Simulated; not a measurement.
# Quasiparticle gap of CsPb2Cl5 (I4/mcm), part 2 of 3

Wanted: the gap of CsPb2Cl5 (I4/mcm) with a many-body correction, and the time that it takes.

LDA, then G0W0 on it, plane waves, PAW. Known limits of the many-body steps: finite bands, screening cutoff and k mesh; no spin-orbit coupling in G0W0; screening cutoff under 40 eV in some runs.

So far. Step 2 (Bands along the symmetry lines): Over mesh and path the gap is 3.585 eV, from k = (-0.261, 0.261, 0.261) to k = (0.500, 0.500, -0.500). The least direct gap found is 3.753 eV, at k = (0.000, 0.000, 0.350). On the 4×4×4 mesh alone the same run gives 3.587 eV, so that mesh misses an edge of LDA: 3.587 − 3.585 = +0.002 eV.

### Step 3. G0W0 on the 4×4×4 mesh

G0W0 replaces the xc potential by a self-energy built once from the orbitals of the start. Levels are corrected in the window of bands that the input names, at points of the mesh.

This step: G0W0 on LDA, plane waves, PAW.

Contents of input.yaml:

```yaml
crystal:
  lattice:
    - [-4.0535, 4.0535, 7.349]
    - [4.0535, -4.0535, 7.349]
    - [4.0535, 4.0535, -7.349]
  atoms:
    - { symbol: Cs, position: [0.25, 0.25, 0.0] }
    - { symbol: Cs, position: [0.75, 0.75, 0.0] }
    - { symbol: Pb, position: [0.33162, 0.16838, 0.5] }
    - { symbol: Pb, position: [0.16838, 0.66838, 0.83676] }
    - { symbol: Pb, position: [0.66838, 0.83162, 0.5] }
    - { symbol: Pb, position: [0.83162, 0.33162, 0.16324] }
    - { symbol: Cl, position: [0.2805, 0.4707, 0.5] }
    - { symbol: Cl, position: [0.4707, 0.9707, 0.1902] }
    - { symbol: Cl, position: [0.9707, 0.7805, 0.5] }
    - { symbol: Cl, position: [0.7805, 0.2805, 0.8098] }
    - { symbol: Cl, position: [0.2195, 0.7195, 0.1902] }
    - { symbol: Cl, position: [0.0293, 0.2195, 0.5] }
    - { symbol: Cl, position: [0.5293, 0.0293, 0.8098] }
    - { symbol: Cl, position: [0.7195, 0.5293, 0.5] }
    - { symbol: Cl, position: [0.0, 0.0, 0.0] }
    - { symbol: Cl, position: [0.5, 0.5, 0.0] }
kpoints:
  mp_grid: { grid: [4, 4, 4] }
hamiltonian:
  xc: lda
scf:
  occupations: { method: fixed }
gw:
  n_empty_bands: 1096
  ecut_chi: 100.0
  qp_bands: [v4, c4]
  qp_kpoints: band_edges
  screening: { model: contour_deformation }
```

On the command line:

```
> dft run input.yaml --threads 3 --pin off --max-ram 92160MiB --backend cuda --events-out ev --progress --plain --runs-dir out --devices 1 --max-vram 13GiB  # rebuilt from the run's record
```

Numbers of over 12 decimals in the logs are rounded to 6 here.

The program printed:

```text
GPUs: using 1 of 1 available (devices: 1).
[...]
GPU FFT provider: cuFFT
GPU libraries: cuBLAS 13.8.2, cuFFT 12.4.0, cuSOLVER 12.3.4
Crystal: 16 atoms, lattice volume = 483.002 Å³
Basis set: ecut = 420 eV, 9485 PW (Γ)
Bands: 88, of which v1, the nominal top of the filled ones, is band 72 counted from 1 (71 counted from 0)
Symmetry: 16 space group operations
[...]
k-points: 13 of 64
[...]
GPU buffer pool allocated for 262144 grid points (all kernels)
[...]
SCF iter   1: F=—  HF=-67881.798885 eV  |F-HF|=—  |Δ(HF+E_count)|=         —  Δρ=6.27e-3  dr2=2.32e-1  ethr=1.77e-3  ⟨swp⟩=5.0  Hψ=4248  notcnv=0  defer=168
[...]
SCF iter   7: F=-67881.723519 eV  HF=-67881.723519 eV  |F-HF|=1.06e-8  |Δ(HF+E_count)|=   2.92e-8  Δρ=2.45e-6  dr2=3.76e-8  ethr=6.94e-11  ⟨swp⟩=14.2  Hψ=6890  notcnv=0
SCF 1 converged in 7 iterations: F = -67881.723519 eV  dr2 = 3.76e-8
[...]
NSCF: frozen V_eff on 13 k-points
the band table was solved once the SCF had ended and its energy, with any forces and stress, was formed, with the checks that follow a solve (4685 applications of the Hamiltonian). They found nothing against the state; the energy, forces and stress were not computed again (output.eigenvalues in the input reference)
[...]
G₀W₀ screening: q 1/13
[... further progress lines ...]
[...]
SCF converged after 7 iterations
Free energy (F): -67881.723519 eV
[...]
Internal energy: -67881.723519 eV  (E = F + TS)
E sigma→0 (E₀):  -67881.723519 eV
Fermi energy:    3.198554 eV
[...]
--- Band table (eV; the first three rows and the last of 13) ---
  k-point 0: bands = [... 68 lower, 2.6607, 2.6728, 2.9403, 2.9403, 6.8191, 7.1619, 7.2694, 7.4374, ... 12 higher]
  k-point 1: bands = [... 68 lower, 2.6440, 2.8262, 2.9254, 3.1012, 6.9307, 7.2850, 7.3761, 7.7002, ... 12 higher]
  k-point 2: bands = [... 68 lower, 2.9297, 2.9498, 2.9747, 3.0652, 6.8774, 6.8953, 7.4850, 7.5310, ... 12 higher]
  k-point 12: bands = [... 68 lower, 2.7629, 2.8870, 2.9604, 2.9604, 6.7854, 6.8629, 7.0178, 7.4014, ... 12 higher]
--- G₀W₀: contour deformation, 6 samples at zero and on the imaginary axis and 2 off it, 64 q-points, 1096 empty bands' worth ---
  eigenvalues of the whole cell's RPA ε∞ on this k-mesh (on a slab, of 1 + 4πα/V) = 3.1742, 4.2171, 4.2171; static W/v taken at q = 0 is 0.258709
  bands read: the sum over 1168 bands ends inside a degenerate multiplet in 1 slot, whose members it reads at an even weight; the widest, k=0: bands 1168 to 1169 (counted from 1) at 1/2 each
  gw.qp_kpoints: band_edges: 13 of 13 stored k-points solved, in 1 pass; an edge of the gap read off the rows below is read off those points alone
    ik  band        ε_KS         Σx   Σc(E_QP)       V_xc       Z   E_QP_lin       E_QP  E_QP is
     0    69      2.6607   -19.6531     2.3447   -16.5194  0.7579     1.8605     1.8716  root
     0    70      2.6728   -20.8204     3.1821   -16.6858  0.7483     1.7029     1.7203  root
     0    71      2.9403   -20.0517     2.2373   -17.0381  0.7637     2.1544     2.1641  root
     0    72      2.9403   -20.0517     2.2373   -17.0381  0.7637     2.1544     2.1641  root
     0    73      6.8191    -8.0599    -3.5239   -12.5573  0.8130     7.8036     7.7925  root
     0    74      7.1619    -9.7513    -3.4035   -14.1082  0.8029     8.1259     8.1154  root
     0    75      7.2694    -8.2024    -3.5230   -12.6478  0.8089     8.2023     8.1918  root
     0    76      7.4374    -9.4114    -3.4007   -13.7465  0.8042     8.3819     8.3718  root
     1    69      2.6440   -19.8269     2.3791   -16.6457  0.7585     1.8304     1.8419  root
     1    70      2.8262   -19.9384     2.3060   -16.8573  0.7611     2.0410     2.0510  root
     1    71      2.9254   -20.1067     2.3240   -16.9965  0.7614     2.1290     2.1392  root
     1    72      3.1012   -20.1259     2.2313   -17.1407  0.7631     2.3384     2.3473  root
     1    73      6.9307    -8.9067    -3.4337   -13.2898  0.8086     7.8903     7.8800  root
     1    74      7.2850    -8.7333    -3.4389   -13.1016  0.8084     8.2244     8.2144  root
     1    75      7.3761    -8.1457    -3.5226   -12.6036  0.8084     8.3221     8.3113  root
     1    76      7.7002    -9.5779    -3.4952   -14.0402  0.8007     8.6789     8.6673  root
     2    69      2.9297   -20.1719     2.3756   -17.0032  0.7601     2.1262     2.1367  root
     2    70      2.9498   -20.1100     2.3162   -17.0199  0.7606     2.1661     2.1760  root
     2    71      2.9747   -19.9726     2.1077   -17.1366  0.7654     2.2382     2.2465  root
     2    72      3.0652   -20.1461     2.1128   -17.3114  0.7649     2.3354     2.3434  root
     2    73      6.8774    -9.0123    -3.4145   -13.3643  0.8088     7.8247     7.8149  root
     2    74      6.8953    -9.0104    -3.4086   -13.3563  0.8085     7.8425     7.8326  root
     2    75      7.4850    -8.6630    -3.4470   -13.0323  0.8090     8.4173     8.4073  root
     2    76      7.5310    -8.1049    -3.5077   -12.5570  0.8079     8.4865     8.4755  root
     3    69      2.7212   -20.1952     2.5379   -16.8310  0.7560     1.8826     1.8949  root
     3    70      2.7432   -20.2501     2.5776   -16.8355  0.7570     1.8939     1.9063  root
     3    71      2.9827   -20.0753     2.2860   -17.0243  0.7613     2.2082     2.2177  root
     3    72      3.0321   -20.0123     2.1943   -17.0625  0.7638     2.2675     2.2765  root
     3    73      7.1182    -8.4186    -3.5406   -12.9354  0.8091     8.1061     8.0945  root
     3    74      7.2589    -8.0443    -3.5029   -12.4676  0.8102     8.1896     8.1793  root
     3    75      7.2810    -9.4688    -3.4481   -13.8701  0.8035     8.2450     8.2342  root
     3    76      7.5140    -9.4035    -3.4552   -13.8133  0.8033     8.4794     8.4685  root
     4    69      2.7089   -19.9299     2.3694   -16.7661  0.7594     1.9037     1.9146  root
     4    70      2.8021   -20.2049     2.4205   -16.9840  0.7590     1.9908     2.0018  root
     4    71      3.1105   -20.2027     2.2199   -17.2340  0.7631     2.3529     2.3616  root
     4    72      3.1531   -20.3120     2.2249   -17.3398  0.7631     2.3970     2.4057  root
     4    73      7.0361    -8.8629    -3.4287   -13.2261  0.8087     7.9805     7.9706  root
     4    74      7.1073    -9.0663    -3.4561   -13.4693  0.8067     8.0646     8.0541  root
     4    75      7.5305    -8.2678    -3.5095   -12.7201  0.8069     8.4845     8.4734  root
     4    76      7.6143    -8.4944    -3.5345   -12.9828  0.8049     8.5799     8.5682  root
[...]
11    73      6.9559    -8.9956    -3.4374   -13.3849  0.8080     7.9182     7.9078  root
    11    74      7.1900    -7.9312    -3.4641   -12.2984  0.8120     8.1027     8.0930  root
    11    75      7.2616    -8.9220    -3.4109   -13.2538  0.8076     8.1923     8.1825  root
    11    76      7.7774    -9.6969    -3.5076   -14.1810  0.7997     8.7659     8.7539  root
    12    69      2.7629   -21.0248     3.1742   -16.9021  0.7485     1.7976     1.8146  root
    12    70      2.8870   -20.2725     2.3727   -17.1100  0.7602     2.0868     2.0972  root
    12    71      2.9604   -20.0205     2.2263   -17.0278  0.7631     2.1845     2.1940  root
    12    72      2.9604   -20.0205     2.2263   -17.0278  0.7631     2.1845     2.1940  root
    12    73      6.7854    -7.9785    -3.5115   -12.4595  0.8138     7.7657     7.7549  root
    12    74      6.8629    -7.6008    -3.4331   -11.9068  0.8168     7.7443     7.7357  root
    12    75      7.0178    -9.1784    -3.4135   -13.5423  0.8072     7.9784     7.9681  root
    12    76      7.4014    -9.4347    -3.3433   -13.6924  0.8049     8.3253     8.3159  root
```

Elapsed: 5.7 min, on 1 × NVIDIA H100 80GB HBM3 (shared by 6 runs) with 3 threads of AMD EPYC 7R13 (Zen 3), shared host; peak memory 6.7 GiB; 8.9 min of CPU time.

Numbers from this step:

| Quantity | Value |
| --- | --- |
| bands summed | 1168 |
| RPA ε∞ on this mesh (eigenvalues) | 3.174, 4.217, 4.217 |
| plane waves in the screening matrix | 1079 |
| q-points in the mesh | 64 |
| G0W0 gap over the corrected points | 5.275 eV |
| k of the valence top | 0.25, -0.25, -0.5 |
| k of the conduction bottom | -0.5, -0.5, -0.5 |
| starting gap on the mesh | 3.587 eV |
| Z at the valence top | 0.7637 |
| Z at the conduction bottom | 0.8168 |
| least direct G0W0 gap over the corrected points | 5.447 eV |

Over all 13 irreducible mesh points the G0W0 gap is 5.275 eV, from k = (0.250, -0.250, -0.500) to k = (-0.500, -0.500, -0.500). The LDA gap of this run on the mesh is 3.587 eV. Other states bound it: the two that bound the G0W0 gap lie 3.664 eV apart in LDA, so state for state the correction is 5.275 − 3.664 = +1.611 eV, while gap against gap it is 5.275 − 3.587 = +1.688 eV.

Labels follow the order of the start: v1 is the top filled band, c1 the lowest empty one; levels that stay degenerate share a row, the window can cut a multiplet, doubted levels are not marked in this list, bands outside the window were not corrected, and the list may be a part of the corrected levels. The levels before and after the correction (eV, zero at the valence-band top of each column):

```
           conduction bottom  valence top
Kohn-Sham               3.59         0.00
     G0W0               5.27         0.00
```

```
                            level  occupation  energy (eV)
Kohn-Sham    (0.25 -0.25 -0.5) v3           2       -0.257
Kohn-Sham    (0.25 -0.25 -0.5) v2           2       -0.236
Kohn-Sham    (0.25 -0.25 -0.5) v1           2        0.000
Kohn-Sham    (0.25 -0.25 -0.5) c1           0        3.757
Kohn-Sham    (0.25 -0.25 -0.5) c2           0        3.991
Kohn-Sham    (0.25 -0.25 -0.5) c3           0        4.063
Kohn-Sham     (-0.5 -0.5 -0.5) v3           2       -0.312
Kohn-Sham  (-0.5 -0.5 -0.5) v2-v1           2       -0.238
Kohn-Sham     (-0.5 -0.5 -0.5) c1           0        3.587
Kohn-Sham     (-0.5 -0.5 -0.5) c2           0        3.664
Kohn-Sham     (-0.5 -0.5 -0.5) c3           0        3.819
     G0W0    (0.25 -0.25 -0.5) v3           2       -0.286
     G0W0    (0.25 -0.25 -0.5) v2           2       -0.279
     G0W0    (0.25 -0.25 -0.5) v1           2        0.000
     G0W0    (0.25 -0.25 -0.5) c1           0        5.447
     G0W0    (0.25 -0.25 -0.5) c2           0        5.632
     G0W0    (0.25 -0.25 -0.5) c3           0        5.722
     G0W0     (-0.5 -0.5 -0.5) v3           2       -0.364
     G0W0  (-0.5 -0.5 -0.5) v2-v1           2       -0.267
     G0W0     (-0.5 -0.5 -0.5) c1           0        5.294
     G0W0     (-0.5 -0.5 -0.5) c2           0        5.275
     G0W0     (-0.5 -0.5 -0.5) c3           0        5.507
```

The parts of the quasiparticle energy for the two states that bound the G0W0 gap, in eV on the run's own scale (QP = start + Σx + Σc − Vxc, with Σc at the quasiparticle energy):

```
             edge                         k  band  start       Σx      Σc      Vxc      Z     QP
      valence top   (0.250, -0.250, -0.500)    72  3.199  −20.311   2.180  −17.393  0.764  2.461
conduction bottom  (-0.500, -0.500, -0.500)    74  6.863   −7.601  −3.433  −11.907  0.817  7.736
```

(Part 2 of 3 ends here.)

[Paths, hosts, dates, memory and timing lines, banners, echoed tables and standing remarks are left out of the program output.]

[Logs are printed without paths, hosts, clocks, repeated set-up lines and the standing remarks that a program may print on its own settings, such as how far it seeks lower states.]

[Runs of the session that timed out or met a known fault of the program may be left out.]

[Cells called generated may have been cut or substituted from an entry of the Crystallography Open Database or the Materials Project.]

[Hosts, paths, dates, database ids (printed as entryN), source tags and the programs' standing remarks are cut or masked in the printed files.]

[Where an RPA ε∞ is given, it is that of the G0W0 mesh and is not shown converged in it. Names of k-points follow the symmetry that the program found, which can be lower than the space group named. Band edges on a path are those of the sampled points; other points can move an edge, and change direct to indirect where valleys lie close.]

[Hybrid gaps are those of their k-mesh and are not shown converged in it.]
